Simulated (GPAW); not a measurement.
# As K-edge XANES of As on a P site in NbPS, part 3 of 3

Aim: near-edge spectra at the defect, next to it and farther off in As on a P site in NbPS.

GPAW 26.7.0; X-ray absorption from dipole matrix elements to empty bands, plane-wave PAW LDA.

So far. Step 5 (Spectrum with XCH, As atom 17): Main maxima below 25 eV (height): 3.0 eV (1.74), 7.8 eV (1.02) and 19.6 eV (0.90). A K edge sees empty p states on the absorber. Step 5 (Spectrum with XCH, As atom 17): The energy difference (zero at 11881 eV) isn't read as a photon energy: for so heavy an absorber the terms left out (the hole's spin, the functional's error) amount to tens of eV or more.

### Step 7. Spectrum with XCH, P atom 23

The holes are 6.6 Å apart. The excited electron is kept in the cell, where it fills the lowest empty states and screens the hole. After the field has converged, empty bands are computed with the density fixed and the dipole matrix elements are summed.

The absorber has 1 As at 2.31 Å, 1 P at 2.39 Å and 4 Nb at 2.55 Å (6-fold; 2.3 Å from the defect atom).

Contents of xas.py:

```python
import numpy as np
from ase import Atoms
from ase.parallel import parprint, paropen
from gpaw import GPAW, PW, FermiDirac, Mixer, MixerDif, setup_paths
from gpaw.test import gen
setup_paths.insert(0, '.')
gen('P', name='fch1s', xcname='LDA', corehole=(1, 0, 1), write_xml=True)
from gpaw.mpi import world
world.barrier()

atoms = Atoms('Nb8S8AsP7',
    cell=[[1.719, 2.3625, 5.94],
     [-6.876, 0, 0],
     [-1.719, -7.0875, 5.94]],
    scaled_positions=[[0.4389365, 0.1550697, 0.8121103],
     [0.9349097, 0.4096436, 0.3167719],
     [0.4390824, 0.6586235, 0.8114366],
     [0.935535, 0.8997031, 0.3165202],
     [0.5592277, 0.8376263, 0.1882476],
     [0.064349, 0.0928548, 0.6856598],
     [0.5579044, 0.3471756, 0.1890517],
     [0.0641046, 0.596249, 0.6862044],
     [0.3194678, 0.0515825, 0.1078028],
     [0.8187376, 0.3028114, 0.6080747],
     [0.3153435, 0.5528392, 0.1063914],
     [0.8182269, 0.8019409, 0.6071257],
     [0.1780631, 0.1969027, 0.3936996],
     [0.6802012, 0.4478313, 0.8940921],
     [0.1824085, 0.696816, 0.3948979],
     [0.6816566, 0.9463516, 0.8937638],
     [0.8851779, 0.1923173, 0.1157401],
     [0.3823567, 0.4407547, 0.6185496],
     [0.8795207, 0.689504, 0.1212217],
     [0.3814398, 0.9406514, 0.6195491],
     [0.1190395, 0.8099779, 0.8802547],
     [0.6177663, 0.0592316, 0.3812401],
     [0.1286506, 0.3143953, 0.8705649],
     [0.6180469, 0.5592172, 0.3808866]],
    pbc=True)
atoms.calc = calc = GPAW(legacy_gpaw=True, mode=PW(400), xc='LDA', setups={22: 'fch1s'},
    kpts={'size': (3, 2, 2), 'gamma': True}, occupations=FermiDirac(0.1),
    charge=-1, mixer=Mixer(0.1, 5, 50), maxiter=150,
    convergence={'density': 0.0001}, txt='scf.txt')
energy = atoms.get_potential_energy() + calc.get_reference_energy()
ef = calc.get_fermi_level()
out = dict(energy=energy, fermi=ef, forces=atoms.get_forces().tolist())
parprint(f'all-electron energy {energy:.4f} eV, Fermi level {ef:.4f} eV')
ev = np.array([[calc.get_eigenvalues(k, s) for k in range(len(calc.get_ibz_k_points()))] for s in range(calc.get_number_of_spins())])
out['homo'], out['lumo'], out['counts'] = ev[ev < ef].max(), ev[ev > ef].min(), sorted(set((ev < ef).sum((0, 2)).tolist()))
out['filled'] = (ev[:, 0] < ef).sum(1).tolist()

from ase.units import Ha
from gpaw.xas import dipole_matrix_elements
nb = int(calc.get_number_of_electrons() / 2) + 221
top, nb = nb, nb + 8 + nb // 12
nscf = calc.fixed_density(kpts={'size': (3, 3, 2), 'gamma': True}, nbands=nb,
    convergence={'bands': top, 'eigenstates': 1e-5}, maxiter=60, txt='nscf.txt')
cell = atoms.cell.array
ops = [cell.T @ U.T @ np.linalg.inv(cell.T) for U in nscf.wfs.kd.symmetry.op_scc]
E = np.arange(-6, 28, 0.1)
fwhm = np.interp(E, [4, 25], [0.9, 3.5])
Y, X, zero, highest = 0, 0, 1e9, 1e9
for spin in range(nscf.get_number_of_spins()):
    wfs = nscf.wfs
    A = dipole_matrix_elements(wfs.setups[22])
    eps = np.zeros((wfs.kd.nibzkpts, nb))
    d = np.zeros((3, A.shape[1], wfs.kd.nibzkpts, nb), complex)
    for kpt in wfs.kpt_u:
        if kpt.s == spin and 22 in kpt.P_ani:
            eps[kpt.k] = kpt.eps_n * Ha
            d[:, :, kpt.k] = (kpt.weight * wfs.nspins / 2) ** 0.5 * np.inner(A, kpt.P_ani[22])
    world.sum(eps)
    world.sum(d)
    T = np.einsum('amkn,bmkn->abkn', d, d.conj()).real
    T = sum(np.einsum('ai,ijkn,bj->abkn', R, T, R) for R in ops) / len(ops)
    empty = eps > ef
    zero, highest = min(zero, eps[empty].min()), min(highest, eps[:, top - 1].min())
    lines = [(eps, T, empty)] if spin == 0 else lines + [(eps, T, empty)]
for eps, T, empty in lines:
    f = np.einsum('aakn->akn', T).reshape(3, -1)
    x = eps.ravel() - zero
    w = np.interp(x, E, fwhm) / 2.35482
    g = np.exp(-0.5 * ((E[:, None] - x) / w) ** 2) / (w * (2 * np.pi) ** 0.5)
    Y = Y + (f * empty.ravel()) @ g.T
    X = X + (f * ~empty.ravel()) @ g.T
out.update(E=E.round(2).tolist(), xas=Y.tolist(), xes=X.tolist(), zero=zero, valid=highest - zero, nk=len(eps), nb=nb)
for i in range(0, len(E), 10):
    parprint(f'{E[i]:7.2f}', *(f'{v:10.3e}' for v in Y[:, i]))
import json
with paropen('out.json', 'w') as f:
    json.dump(out, f)
```

Run with:

```bash
> OMP_NUM_THREADS=1 mpirun -n 4 gpaw python xas.py
```

Numbers of over 12 decimals in the logs are rounded to 6 here.

The program printed:

```text
Input parameters:
  charge: -1
  convergence: {density: 0.0001}
  kpts: {gamma: True,
         size: (3, 2, 2)}
  maxiter: 150
  mixer: {backend: pulay,
          beta: 0.1,
          method: separate,
          nmaxold: 5,
          weight: 50}
  mode: {ecut: 400.0,
         name: pw}
  occupations: {fixmagmom: False,
                name: fermi-dirac,
                width: 0.1}
  setups: {22: fch1s}

Initialize ...

[...]
*p    :     0.374316
*d    :     0.000000
--------------------------------

Diagonalizing with gridspacing h=0.050

state   all-electron     PAW
-------------------------------
3s:      -0.984498    -0.984928
3p:      -0.625684    -0.626173
*d:                   -0.152187
*f:                   -0.017358
-------------------------------
all-electron energy -1041340.7731 eV, Fermi level 10.3579 eV
[...]
26.00  3.346e-06  2.765e-06  2.881e-06
  27.00  3.516e-06  2.803e-06  3.001e-06
[key lines of the parts left out:]
Converged after 20 iterations.
Dipole moment: (2.162182, 1.577496, 0.485073) |e|*Ang
Free energy:   -209.546870
Fermi level: 10.35792
```

Run time: 6.4 min. Hardware: 4 MPI ranks of Arm Neoverse V1, shared host; peak memory 0.59 GiB; 25 min of CPU time.

The P K spectrum, P atom 23, excited-electron core hole (neutral cell) (energy from the lowest empty level; intensity scaled to a mean of 1 over the first 20 eV):

| E (eV) | isotropic | ε ∥ x | ε ∥ y | ε ∥ z |
| --- | --- | --- | --- | --- |
| -2.0 | 0.00 | 0.00 | 0.00 | 0.00 |
| -1.5 | 0.00 | 0.00 | 0.00 | 0.00 |
| -1.0 | 0.00 | 0.00 | 0.01 | 0.00 |
| -0.5 | 0.10 | 0.05 | 0.18 | 0.07 |
| 0.0 | 0.54 | 0.33 | 0.87 | 0.42 |
| 0.5 | 0.88 | 0.56 | 1.31 | 0.76 |
| 1.0 | 0.91 | 0.60 | 1.20 | 0.93 |
| 1.5 | 1.37 | 0.98 | 1.42 | 1.72 |
| 2.0 | 1.67 | 1.42 | 1.56 | 2.05 |
| 2.5 | 1.85 | 2.07 | 1.72 | 1.75 |
| 3.0 | 1.97 | 2.22 | 1.85 | 1.85 |
| 3.5 | 1.89 | 1.83 | 2.10 | 1.74 |
| 4.0 | 1.84 | 1.72 | 2.47 | 1.33 |
| 4.5 | 1.36 | 1.29 | 1.74 | 1.05 |
| 5.0 | 0.87 | 0.88 | 1.10 | 0.62 |
| 5.5 | 0.73 | 0.66 | 1.21 | 0.31 |
| 6.0 | 0.81 | 0.58 | 1.61 | 0.25 |
| 6.5 | 0.95 | 0.63 | 1.86 | 0.37 |
| 7.0 | 1.07 | 0.66 | 1.96 | 0.59 |
| 7.5 | 1.08 | 0.65 | 1.81 | 0.79 |
| 8.0 | 1.01 | 0.66 | 1.44 | 0.92 |
| 8.5 | 0.95 | 0.80 | 1.06 | 0.98 |
| 9.0 | 0.96 | 1.06 | 0.78 | 1.04 |
| 9.5 | 0.99 | 1.24 | 0.59 | 1.14 |
| 10.0 | 0.99 | 1.23 | 0.50 | 1.25 |
| 10.5 | 0.98 | 1.15 | 0.50 | 1.28 |
| 11.0 | 0.93 | 1.11 | 0.51 | 1.18 |
| 11.5 | 0.87 | 1.08 | 0.49 | 1.05 |
| 12.0 | 0.81 | 1.04 | 0.43 | 0.97 |
| 12.5 | 0.76 | 0.97 | 0.39 | 0.94 |
| 13.0 | 0.73 | 0.89 | 0.39 | 0.91 |
| 13.5 | 0.70 | 0.82 | 0.42 | 0.85 |
| 14.0 | 0.68 | 0.78 | 0.47 | 0.79 |
| 14.5 | 0.69 | 0.79 | 0.53 | 0.74 |
| 15.0 | 0.71 | 0.83 | 0.59 | 0.72 |
| 15.5 | 0.73 | 0.84 | 0.64 | 0.71 |
| 16.0 | 0.73 | 0.80 | 0.70 | 0.70 |
| 16.5 | 0.73 | 0.73 | 0.78 | 0.69 |
| 17.0 | 0.74 | 0.68 | 0.86 | 0.70 |
| 17.5 | 0.78 | 0.65 | 0.95 | 0.73 |
| 18.0 | 0.82 | 0.66 | 1.03 | 0.77 |
| 18.5 | 0.86 | 0.70 | 1.07 | 0.82 |
| 19.0 | 0.89 | 0.72 | 1.09 | 0.85 |
| 19.5 | 0.89 | 0.74 | 1.06 | 0.87 |
| 20.0 | 0.87 | 0.74 | 1.00 | 0.86 |
| 20.5 | 0.83 | 0.74 | 0.92 | 0.84 |
| 21.0 | 0.80 | 0.73 | 0.83 | 0.82 |
| 21.5 | 0.76 | 0.74 | 0.76 | 0.79 |
| 22.0 | 0.74 | 0.74 | 0.71 | 0.77 |
| 22.5 | 0.73 | 0.75 | 0.68 | 0.76 |
| 23.0 | 0.72 | 0.75 | 0.67 | 0.75 |
| 23.5 | 0.72 | 0.76 | 0.67 | 0.74 |
| 24.0 | 0.72 | 0.76 | 0.68 | 0.73 |
| 24.5 | 0.73 | 0.78 | 0.69 | 0.72 |
| 25.0 | 0.74 | 0.80 | 0.69 | 0.72 |
| 25.5 | 0.75 | 0.82 | 0.70 | 0.72 |
| 26.0 | 0.76 | 0.85 | 0.70 | 0.73 |

Main maxima below 24 eV (height): 2.9 eV (1.98), 7.3 eV (1.09), 9.9 eV (1.00) and 19.3 eV (0.89). 

The total-energy difference is 2147.21 eV. One term is added: -15.84 eV, since the hole is spin-paired here and a spin-polarised one costs that much less in the free atom (computed apart). The photon energy is then 2131.37 eV. The functional leaves an error in such absolute values: in the free atom LDA prices this hole 8.5 eV below PBE (computed apart), and PBE is itself good to a few eV.

### Step 8. Spectrum with XCH, P atom 18

The holes are 6.6 Å apart. The excited electron is kept in the cell, where it fills the lowest empty states and screens the hole. After the field has converged, empty bands are computed with the density fixed and the dipole matrix elements are summed.

The absorber has 1 P at 2.24 Å, 1 P at 2.39 Å and 4 Nb at 2.59 Å (6-fold; 4.7 Å from the defect atom).

xas.py: that of step 7 with these lines changed.

```diff
@@ -39,3 +39,3 @@
     pbc=True)
-atoms.calc = calc = GPAW(legacy_gpaw=True, mode=PW(400), xc='LDA', setups={22: 'fch1s'},
+atoms.calc = calc = GPAW(legacy_gpaw=True, mode=PW(400), xc='LDA', setups={17: 'fch1s'},
     kpts={'size': (3, 2, 2), 'gamma': True}, occupations=FermiDirac(0.1),
@@ -64,3 +64,3 @@
     wfs = nscf.wfs
-    A = dipole_matrix_elements(wfs.setups[22])
+    A = dipole_matrix_elements(wfs.setups[17])
     eps = np.zeros((wfs.kd.nibzkpts, nb))
@@ -68,5 +68,5 @@
     for kpt in wfs.kpt_u:
-        if kpt.s == spin and 22 in kpt.P_ani:
+        if kpt.s == spin and 17 in kpt.P_ani:
             eps[kpt.k] = kpt.eps_n * Ha
-            d[:, :, kpt.k] = (kpt.weight * wfs.nspins / 2) ** 0.5 * np.inner(A, kpt.P_ani[22])
+            d[:, :, kpt.k] = (kpt.weight * wfs.nspins / 2) ** 0.5 * np.inner(A, kpt.P_ani[17])
     world.sum(eps)
```

The program printed:

```text
Input parameters:
  charge: -1
  convergence: {density: 0.0001}
  kpts: {gamma: True,
         size: (3, 2, 2)}
  maxiter: 150
  mixer: {backend: pulay,
          beta: 0.1,
          method: separate,
          nmaxold: 5,
          weight: 50}
  mode: {ecut: 400.0,
         name: pw}
  occupations: {fixmagmom: False,
                name: fermi-dirac,
                width: 0.1}
  setups: {17: fch1s}

Initialize ...

[...]
*p    :     0.374316
*d    :     0.000000
--------------------------------

Diagonalizing with gridspacing h=0.050

state   all-electron     PAW
-------------------------------
3s:      -0.984498    -0.984928
3p:      -0.625684    -0.626173
*d:                   -0.152187
*f:                   -0.017358
-------------------------------
all-electron energy -1041340.7046 eV, Fermi level 10.3570 eV
[...]
26.00  3.405e-06  2.401e-06  3.063e-06
  27.00  3.677e-06  2.463e-06  3.177e-06
[key lines of the parts left out:]
Converged after 21 iterations.
Dipole moment: (2.085842, 1.436121, 0.633879) |e|*Ang
Free energy:   -209.478591
Fermi level: 10.35702
```

It took 6.7 min on 4 MPI ranks; peak memory 0.59 GiB; 27 min of CPU time.

The P K spectrum, P atom 18, excited-electron core hole (neutral cell) (energy from the lowest empty level; intensity scaled to a mean of 1 over the first 20 eV):

| E (eV) | isotropic | ε ∥ x | ε ∥ y | ε ∥ z |
| --- | --- | --- | --- | --- |
| -2.0 | 0.00 | 0.00 | 0.00 | 0.00 |
| -1.5 | 0.00 | 0.00 | 0.00 | 0.00 |
| -1.0 | 0.00 | 0.00 | 0.01 | 0.00 |
| -0.5 | 0.09 | 0.06 | 0.13 | 0.08 |
| 0.0 | 0.49 | 0.36 | 0.62 | 0.49 |
| 0.5 | 0.80 | 0.61 | 0.89 | 0.89 |
| 1.0 | 0.94 | 0.72 | 0.99 | 1.12 |
| 1.5 | 1.54 | 1.15 | 1.57 | 1.90 |
| 2.0 | 1.85 | 1.64 | 1.97 | 1.95 |
| 2.5 | 2.00 | 2.13 | 2.22 | 1.67 |
| 3.0 | 1.93 | 1.97 | 2.15 | 1.68 |
| 3.5 | 1.71 | 1.64 | 1.98 | 1.52 |
| 4.0 | 1.65 | 1.63 | 2.01 | 1.30 |
| 4.5 | 1.29 | 1.27 | 1.48 | 1.12 |
| 5.0 | 0.85 | 0.83 | 1.11 | 0.62 |
| 5.5 | 0.71 | 0.59 | 1.27 | 0.28 |
| 6.0 | 0.83 | 0.53 | 1.72 | 0.23 |
| 6.5 | 0.97 | 0.61 | 1.97 | 0.35 |
| 7.0 | 1.06 | 0.64 | 1.99 | 0.55 |
| 7.5 | 1.07 | 0.63 | 1.80 | 0.76 |
| 8.0 | 1.00 | 0.68 | 1.43 | 0.90 |
| 8.5 | 0.96 | 0.86 | 1.04 | 0.98 |
| 9.0 | 0.98 | 1.14 | 0.76 | 1.04 |
| 9.5 | 0.99 | 1.29 | 0.56 | 1.12 |
| 10.0 | 0.97 | 1.23 | 0.45 | 1.22 |
| 10.5 | 0.94 | 1.10 | 0.44 | 1.27 |
| 11.0 | 0.89 | 1.01 | 0.45 | 1.20 |
| 11.5 | 0.83 | 0.97 | 0.45 | 1.07 |
| 12.0 | 0.78 | 0.93 | 0.43 | 0.97 |
| 12.5 | 0.73 | 0.88 | 0.41 | 0.90 |
| 13.0 | 0.70 | 0.83 | 0.42 | 0.84 |
| 13.5 | 0.67 | 0.78 | 0.47 | 0.77 |
| 14.0 | 0.67 | 0.74 | 0.54 | 0.71 |
| 14.5 | 0.68 | 0.74 | 0.63 | 0.68 |
| 15.0 | 0.72 | 0.77 | 0.73 | 0.67 |
| 15.5 | 0.76 | 0.79 | 0.82 | 0.67 |
| 16.0 | 0.79 | 0.78 | 0.91 | 0.67 |
| 16.5 | 0.80 | 0.73 | 1.00 | 0.67 |
| 17.0 | 0.81 | 0.67 | 1.08 | 0.66 |
| 17.5 | 0.83 | 0.65 | 1.15 | 0.68 |
| 18.0 | 0.85 | 0.65 | 1.19 | 0.72 |
| 18.5 | 0.88 | 0.68 | 1.19 | 0.77 |
| 19.0 | 0.89 | 0.72 | 1.15 | 0.82 |
| 19.5 | 0.89 | 0.74 | 1.08 | 0.84 |
| 20.0 | 0.87 | 0.75 | 1.00 | 0.85 |
| 20.5 | 0.84 | 0.76 | 0.91 | 0.84 |
| 21.0 | 0.80 | 0.76 | 0.84 | 0.82 |
| 21.5 | 0.78 | 0.76 | 0.78 | 0.79 |
| 22.0 | 0.75 | 0.76 | 0.73 | 0.77 |
| 22.5 | 0.73 | 0.75 | 0.70 | 0.75 |
| 23.0 | 0.72 | 0.74 | 0.68 | 0.74 |
| 23.5 | 0.71 | 0.72 | 0.66 | 0.73 |
| 24.0 | 0.70 | 0.72 | 0.64 | 0.73 |
| 24.5 | 0.70 | 0.73 | 0.63 | 0.74 |
| 25.0 | 0.71 | 0.76 | 0.61 | 0.74 |
| 25.5 | 0.72 | 0.80 | 0.60 | 0.75 |
| 26.0 | 0.74 | 0.85 | 0.60 | 0.76 |

Main maxima below 24 eV (height): 2.7 eV (2.03), 7.3 eV (1.08) and 19.1 eV (0.90). 

The total-energy difference is 2147.28 eV. With the free-atom term of -15.84 eV for this edge, the photon energy is 2131.44 eV.

### Step 9. The sites side by side

| atom | surroundings | onset shift (eV) | energy of the highest intensity below 24 eV |
| --- | --- | --- | --- |
| 23 | 1 As at 2.31 Å, 1 P at 2.39 Å and 4 Nb at 2.55 Å (6-fold; 2.3 Å from the defect atom) | +0.00 | 2.9 |
| 18 | 1 P at 2.24 Å, 1 P at 2.39 Å and 4 Nb at 2.59 Å (6-fold; 4.7 Å from the defect atom) | +0.07 | 2.7 |

On one energy scale, from the first site's zero:

| E (eV) | atom 23 | atom 18 |
| --- | --- | --- |
| -2.0 | 0.00 | 0.00 |
| -1.0 | 0.00 | 0.00 |
| 0.0 | 0.54 | 0.42 |
| 1.0 | 0.91 | 0.90 |
| 2.0 | 1.67 | 1.83 |
| 3.0 | 1.97 | 1.97 |
| 4.0 | 1.84 | 1.67 |
| 5.0 | 0.87 | 0.90 |
| 6.0 | 0.81 | 0.81 |
| 7.0 | 1.07 | 1.05 |
| 8.0 | 1.01 | 1.01 |
| 9.0 | 0.96 | 0.98 |
| 10.0 | 0.99 | 0.97 |
| 11.0 | 0.93 | 0.90 |
| 12.0 | 0.81 | 0.78 |
| 13.0 | 0.73 | 0.70 |
| 14.0 | 0.68 | 0.67 |
| 15.0 | 0.71 | 0.72 |
| 16.0 | 0.73 | 0.79 |
| 17.0 | 0.74 | 0.81 |
| 18.0 | 0.82 | 0.85 |
| 19.0 | 0.89 | 0.89 |
| 20.0 | 0.87 | 0.87 |
| 21.0 | 0.80 | 0.81 |
| 22.0 | 0.74 | 0.76 |
| 23.0 | 0.72 | 0.72 |
| 24.0 | 0.72 | 0.70 |
| 25.0 | 0.74 | 0.70 |
| 26.0 | 0.76 | 0.74 |

### Step 10. Outcome

| Quantity | Value |
| --- | --- |
| absorber and edge | As K, atom 17 of the ground-state input (counted from 1) |
| surroundings | 1 P at 2.31 Å, 1 P at 2.51 Å and 4 Nb at 2.64 Å (6-fold; the defect atom itself) |
| highest intensity below 24 eV | 3.0 eV above the zero, height 1.74 |

The As K edge of atom 17, with 1 P at 2.31 Å, 1 P at 2.51 Å and 4 Nb at 2.64 Å (6-fold; the defect atom itself), has its highest intensity of the first 24 eV at 3.0 eV above the zero, 1.7 times the mean level of the first 20 eV (Gaussian full width 2.14 eV up to 4 eV, rising linearly to 3.5 eV at 25 eV). The P K spectra of the 2 sites differ in shape by up to 6 % r.m.s. after the best shift, and their zeros spread over 0.07 eV. At the As K edge of atom 17 polarisation matters most near 6.8 eV, where the curves differ by 1.2 on this scale. The script folds with a Gaussian, whereas the core hole's own line is a Lorentzian, so the onset is too steep and the first peak too high. The cell shows no gap over 0.35 eV; the host's own band filling, the defect's levels or the functional may be the cause. In so small a cell the defects form an ordered array, and no site is far from one. The mesh is coarse (0.36 Å⁻¹ between points), so small maxima may be mesh ripples.

[Banner, clock and machine lines of the logs are left out without a mark of their own.]

[Logs are printed without paths, hosts, clocks, repeated set-up lines and the standing remarks that a program may print on its own settings, such as how far it seeks lower states.]

[Hosts, paths, dates, database ids (printed as entryN), source tags and the programs' standing remarks are cut or masked in the printed files.]

[Lists of maxima count a maximum above −3 eV only where it reaches 4 % of the highest in the window and stands out from its surroundings by 2 % of it (1.5 % where it reaches 55 %); shoulders and weaker maxima are passed over, and of the rest the first, up to two pre-edge ones and the few strongest are named.]
